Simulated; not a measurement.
# Li2O (Fm-3m): O_i (8-fold void), q = −1, part 2 of 2

Aim: the structure, spin and electronic states of O_i (8-fold void) in Li2O (Fm-3m) with charge −1. The model is a cell of 81 host atoms with 1 O put in.

Plane-wave PAW DFT, PBEsol; relaxation and single points of a defect supercell at fixed charge in a uniform background.

So far: The starting structure; Relaxing the atoms, PBEsol.

## 2. Relaxing the atoms, PBEsol (continued)

Level of this step: plane-wave PAW DFT, PBEsol; relaxation of all atoms of a defect supercell at fixed charge in a uniform background; PAW set soft_1.

The steps of the relaxation:

```csv
step,energy less that of the first step (eV),largest force component (eV/Å)
1,0.0000,3.4392
2,-1.9333,1.5055
3,-2.6404,0.2451
4,-2.6584,0.0823
5,-2.6695,0.3144
6,-2.6820,0.1651
7,-2.7058,0.0898
8,-2.6987,0.1910
9,-2.7106,0.0200
10,-2.7102,0.0312
11,-2.7109,0.0104
```

Relaxation steps 8, 10 were tried and not accepted.

The atoms that moved most (Å, from the sites as typed, ahead of the random displacement, the mean shift of all atoms taken out):

```csv
atom,dx,dy,dz,length
O3,0.246,-0.002,-0.003,0.246
O54,-0.246,0.001,0.003,0.246
O9,0.002,-0.245,0.004,0.245
O48,-0.001,0.245,-0.003,0.245
Li26,0.022,0.021,0.083,0.089
Li25,-0.021,-0.020,-0.083,0.088
Li79,-0.017,0.019,0.079,0.083
Li53,0.019,-0.017,-0.079,0.083
```

The largest force component ends at 0.0104 eV/Å, within the tolerance of 0.02 eV/Å. The energy fell by 2.71 eV, counted from the randomly displaced start.

Neighbours of O82 at the end:

```csv
atom,distance (Å)
Li26,1.910
Li25,1.911
Li53,1.917
Li79,1.917
Li8,1.919
Li16,1.919
Li20,1.922
Li22,1.923
```

## 3. Single point

The relaxed structure is kept and the sampling changed to a 2×2×2 shifted mesh. This run also reports how far each state near the gap is spread, and the spin density at the nuclei.

The sampling is now a 2×2×2 shifted mesh.

qm1_M1.point/input.yaml

```yaml
crystal:
  checkpoint: "../qm1_M1.relax.run"
  host: checkpoint
total_charge: -1
basis:
  ecutwfc: 420
  xc_grid: 2
hamiltonian:
  xc: pbesol
  pseudopotentials: { kind: paw, paw: { folder: soft_1 }, xc_functional: pbe }
kpoints:
  mp_grid: { grid: [2, 2, 2], shift: [0.5, 0.5, 0.5] }
magnetization:
  spin_polarized: true
  initial_magnetization: 1
  spin_locking: { lock_magnetization: hard }
scf:
  occupations: { method: fermi_dirac, width: 0.01 }
  max_iter: 60
output:
  forces: true
  eigenvalues: true
  charged_corrections:
    epsilon: 2.94
    static_epsilon: 7.44
    defect_position: [0.166667, 0.833333, 0.833333]
  eigenstates: { localisation: true }
  populations: true
  efg: {}
checkpoint:
  read: "../qm1_M1.relax.run"
  write: "../qm1_M1.point.run"
  compress: false
  write_wavefunctions: false
  write_every: 100000
```

Started as:

```bash
$ dft run input.yaml --threads 4 --pin off --max-ram 7536MiB --backend cpu --events-out ev --progress --plain --runs-dir out
```

Numbers of over 12 decimals in the logs are rounded to 6 here.

What it wrote:

```text
[...]
crystal.checkpoint: the structure is that of <dir>, a `relax` run, at its step 11: its result, under pbesol at a charge of -1 e; 82 atoms read, 0 with a starting moment; crystal.structure_sha256 for this input is
[...]
Crystal: 82 atoms, lattice volume = 647.690 Å³
Basis set: ecut = 420 eV, 12627 PW (Γ), exchange–correlation on 144×144×144 points (8 copies of the dense FFT grid, shifted against one another)
Bands: 248, of which v1, the nominal top of the filled ones, is band 166 counted from 1 (165 counted from 0)
Symmetry: 1 space group operations
[...]
k-points: 4 of 8 (time reversal used)
[...]
Stability of the state it starts from, as read at its close in the collinear treatment: not read negative (Ritz values of 1 − χ₀K, real part plus size of imaginary part, from 0.99 to 1.1, by its mixing steps under no symmetry); [...]
Starting moments: Σ|m| = 1 μB on 82 of 82 sites; this step starts from the density that it was given
[...]
iter 1 solved again at ethr=1.36e-6 eV; its pass at ethr=3.10e-3 eV (dr2=4.49e-3 eV) is discarded
[...]
SCF iter   7: F=-26738.829147 eV  HF=-26738.829147 eV  |F-HF|=3.46e-8  |Δ(HF+E_count)|=   1.29e-7  Δρ=1.65e-6 (↑1.46e-6 ↓1.65e-6)  dr2=5.71e-8  dr2_m=1.02e-9  M=1.000 μB ∫|m|=1.102 μB  ethr=3.02e-11  ⟨swp⟩=15.9  Hψ=11630  notcnv=0
SCF 1 converged in 7 iterations: F = -26738.829147 eV  dr2 = 5.71e-8
[...]
SCF converged after 7 iterations
[...]
Magnetization: 1.0000 μB (166.0000 up, 165.0000 down)
Absolute magnetization: 1.1001 μB (∫|ρ↑−ρ↓|, with the PAW one-centre terms)
[...]
Per-site moments (μB) at R_I (Å): [(-9.482548261504303e-7, 0.815216), (2.326447259591599e-5, 0.769958), (0.000980561, 0.768672), [... 79 left out ...]
Free energy (F): -26738.829147 eV
[...]
Internal energy: -26738.829147 eV  (E = F + TS)
E sigma→0 (E₀):  -26738.829147 eV
Fermi energy:    4.306231 (↑ 6.094079, ↓ 4.306231) eV
[...]
--- Forces (eV/Å), atoms counted from 1 ---
  atom   1  Li     0.00460841     0.00654308     0.01100812
  atom   2  Li    -0.00708900    -0.00439020    -0.00596611
  [... 5 atoms left out ...]
  atom   8  Li    -0.01965405    -0.00023982    -0.00360616
  [... 7 atoms left out ...]
  atom  16  Li     0.01838892     0.00212978     0.00529227
  [... 3 atoms left out ...]
  atom  20  Li    -0.01362604    -0.01289101    -0.00495176
  atom  21  O     -0.00729011    -0.01322726    -0.02414824
  atom  22  Li     0.02344846     0.01382997     0.00337937
  [... 2 atoms left out ...]
  atom  25  Li     0.01153474     0.00490616     0.01337138
  atom  26  Li    -0.01308285    -0.01210022    -0.01703272
  [... 26 atoms left out ...]
  atom  53  Li    -0.00727245    -0.01060127    -0.00276218
  [... 25 atoms left out ...]
  atom  79  Li     0.00628602     0.00827070     0.00219948
  [... 2 atoms left out ...]
  atom  82  O     -0.00116293     0.00072141     0.00246852
  max |Σ_I F_I| component: 3.07e-6 eV/Å
--- PAW observables at the nuclei: V_zz in 10²¹ V/m², potentials from the cell's mean, atoms counted from 1 ---
  [... 14 lines on atoms farther from the defect left out ...]
  atom   8  Li V_zz =    -0.189481   η = 0.5565   by run symmetry: allowed
            electrostatic potential = -166.829772 V   contact ρ = 93.185344 e/Å³   contact ρ_s (e/Å³): all electrons -0.012081, valence -0.011792
  [... 14 lines on atoms farther from the defect left out ...]
  atom  16  Li V_zz =    -0.190857   η = 0.5456   by run symmetry: allowed
[...]
atom  20  Li V_zz =    -0.189639   η = 0.5500   by run symmetry: allowed
[...]
atom  21  O  V_zz =    +3.433994   η = 0.0015   by run symmetry: allowed
[...]
atom  22  Li V_zz =    -0.189758   η = 0.5549   by run symmetry: allowed
[...]
atom  25  Li V_zz =    -0.196028   η = 0.5427   by run symmetry: allowed
[...]
atom  26  Li V_zz =    -0.195806   η = 0.5380   by run symmetry: allowed
[...]
atom  53  Li V_zz =    -0.192965   η = 0.5448   by run symmetry: allowed
[...]
atom  79  Li V_zz =    -0.191773   η = 0.5475   by run symmetry: allowed
[...]
atom  82  O  V_zz =   +17.434320   η = 0.0007   by run symmetry: allowed
[...]
--- Charged-cell corrections in eV (Makov–Payne, q = -1.000 e, ε = 2.940 of the electrons, 7.440 with the ions) ---
[...]
E_corr1          = +0.817507  (monopole, q²α_M/2εL)
  F Makov-Payne    = n/a  (the rows are of the electrons' constant alone; dft place-levels tells what screens the charge)
[...]
--- Band table (eV; the first three rows and the last of 8) ---
[...]
[... further k-points left out ...]
--- Löwdin populations: 82 sites ---
  site symbol       q [e]    m [muB]
     0     Li      2.2845    -0.0000
     1     Li      2.2836    -0.0001
  [... 5 atoms left out ...]
     7     Li      2.2799    -0.0023
  [... 7 atoms left out ...]
    15     Li      2.2799    -0.0023
  [... 3 atoms left out ...]
    19     Li      2.2799    -0.0023
    20      O      7.1729     0.2064
    21     Li      2.2798    -0.0023
  [... 2 atoms left out ...]
    24     Li      2.2800    -0.0022
    25     Li      2.2800    -0.0022
  [... 26 atoms left out ...]
    52     Li      2.2799    -0.0023
  [... 25 atoms left out ...]
    78     Li      2.2799    -0.0022
  [... 2 atoms left out ...]
    81      O      7.0241     0.5784
  spilling = 0.013326 (of n_electrons = 331.000000)
```

Elapsed: 1.8 min, on 4 threads of Arm Neoverse V2, shared host; peak memory 3.4 GiB; 6.7 min of CPU time.

Reading the cycles: dr2 is the Hartree energy of the density residual (eV), the measure of convergence; HF is the Harris–Foulkes estimate of the energy, which meets the free energy F at convergence.

Under PBEsol at a 2×2×2 shifted mesh the largest force component on this structure is 0.02 eV/Å.

From eigenstates.tsv, first k-point; energies on the run's zero. The participation number counts the atoms that a state is spread over, of 82; bands count from 0.

```csv
spin,band,energy (eV),occupation,participation,largest share on,share
down,159,2.866,1.00,24.4,O9,0.08
down,160,2.876,1.00,16.9,O48,0.10
down,161,3.019,1.00,31.6,O3,0.05
down,162,3.030,1.00,29.5,O9,0.06
down,163,4.020,1.00,5.0,O82,0.40
down,164,4.066,1.00,5.2,O82,0.38
down,165,4.521,0.00,3.4,O82,0.48
down,166,8.519,0.00,72.5,Li29,0.02
down,167,8.646,0.00,75.8,Li34,0.02
down,168,8.678,0.00,76.2,Li46,0.02
down,169,8.797,0.00,73.9,Li29,0.02
up,160,2.871,1.00,16.5,O48,0.10
up,161,3.003,1.00,31.6,O3,0.06
up,162,3.010,1.00,29.3,O9,0.06
up,163,3.369,1.00,4.5,O82,0.36
up,164,3.826,1.00,5.8,O82,0.34
up,165,3.875,1.00,6.1,O82,0.33
up,166,8.516,0.00,72.5,Li29,0.02
up,167,8.637,0.00,75.7,Li34,0.02
up,168,8.680,0.00,76.2,Li46,0.02
up,169,8.791,0.00,73.9,Li28,0.02
up,170,9.154,0.00,77.6,Li20,0.02
```

Under PBEsol at the first k-point of a 2×2×2 shifted mesh, the highest filled state is spin down, spread over 5 of 82 atoms, and the lowest empty one, 0.45 eV above it, is spin down, spread over 3 of 82 atoms.

Valence electrons by atom (Löwdin), nearest atoms first, with the excess over far atoms of the same element, which can also hold differences between inequivalent host sites (the log counts sites from 0):

```csv
atom,distance from the centre (Å),electrons,excess
O82,0.01,7.024,-0.252
Li26,1.91,2.280,-0.004
Li25,1.91,2.280,-0.004
Li16,1.92,2.280,-0.004
Li79,1.92,2.280,-0.004
Li53,1.92,2.280,-0.004
Li20,1.92,2.280,-0.004
Li8,1.92,2.280,-0.004
```

The largest moments in the atoms' spheres: O82 0.49, O21 0.18, O36 0.18, O42 0.00, O60 0.00, O15 0.00 μB.

Contact couplings A = (2/3) μ0 ge μB gN μN ρs / (2S h), for each element's most abundant magnetic isotope:

```csv
atom,isotope,distance from the centre (Å),contact spin density (e/Å³),A (MHz)
O36,17O,2.37,0.464,-41.7
O21,17O,2.36,0.464,-41.7
O82,17O,0.01,0.184,-16.5
Li16,7Li,1.92,-0.0121,-3.1
Li8,7Li,1.92,-0.0121,-3.1
Li22,7Li,1.93,-0.0121,-3.1
Li79,7Li,1.92,-0.0121,-3.1
Li20,7Li,1.92,-0.0121,-3.1
Li53,7Li,1.92,-0.0120,-3.1
Li26,7Li,1.91,-0.0120,-3.1
```

## 4. What came out

```
charge                                                                 : −1
total moment                                                           : 1.00 μB, locked in the input
energy gained in the first finished relaxation of this state as set up : 2.71 eV, from the start as set up
largest displacement from the places given at the start                : 0.25 Å
neighbours of O82                                                      : Li 1.91, Li 1.91, Li 1.92, Li 1.92, Li 1.92, Li 1.92, Li 1.92, Li 1.92 Å
correction by place-levels, image charge and alignment (PBEsol)        : 0.22 eV
highest filled state at the first k-point                              : spin down, spread over 5 of 82 atoms
lowest empty state at the first k-point                                : 0.45 eV above it, spin down, spread over 3 of 82 atoms
largest moment in an atom's sphere                                     : 0.49 μB on O82
largest contact hyperfine coupling                                     : -42 MHz (17O, O36)
```

What this shows: At charge −1 the cell relaxes by 2.71 eV from its start (a figure that depends in part on that start) in its first finished relaxation; after the last one (PBEsol) atoms stand up to 0.25 Å from the places given at the start; at the first k-point the highest filled state is spread over 5 of 82 atoms and the lowest empty one lies 0.45 eV above it. place-levels (PBEsol) holds charge −1 at 1 μB, and puts (0/−1) at 1.27 eV and (−1/−2) at 2.51 eV above the valence top, with a gap of 4.88 eV. The energy fell by 2.711 eV from the randomly displaced start; against the sites as typed, O3 ends farthest off, by 0.25 Å, once the mean shift is taken out. Against a neutral run at the same places, place-levels reads the difference in charge as narrow (1.33 Å where it is widest against the cell, wide from 1.37 Å); the carrier so read can be that of either run. What this leaves open: PBEsol makes the gap too small and tends to spread out bound carriers.

[Logs are printed without paths, hosts, clocks, repeated set-up lines and the standing remarks that a program may print on its own settings, such as how far it seeks lower states.]

[Hosts, paths, dates, database ids (printed as entryN), source tags and the programs' standing remarks are cut or masked in the printed files.]

[A defect's name tells the site on which it was built; relaxed atoms can leave that site.]

[For some hosts the program warned that the k-mesh of the response run may be too coarse for force constants and the static dielectric constant; such warnings are not shown here.]
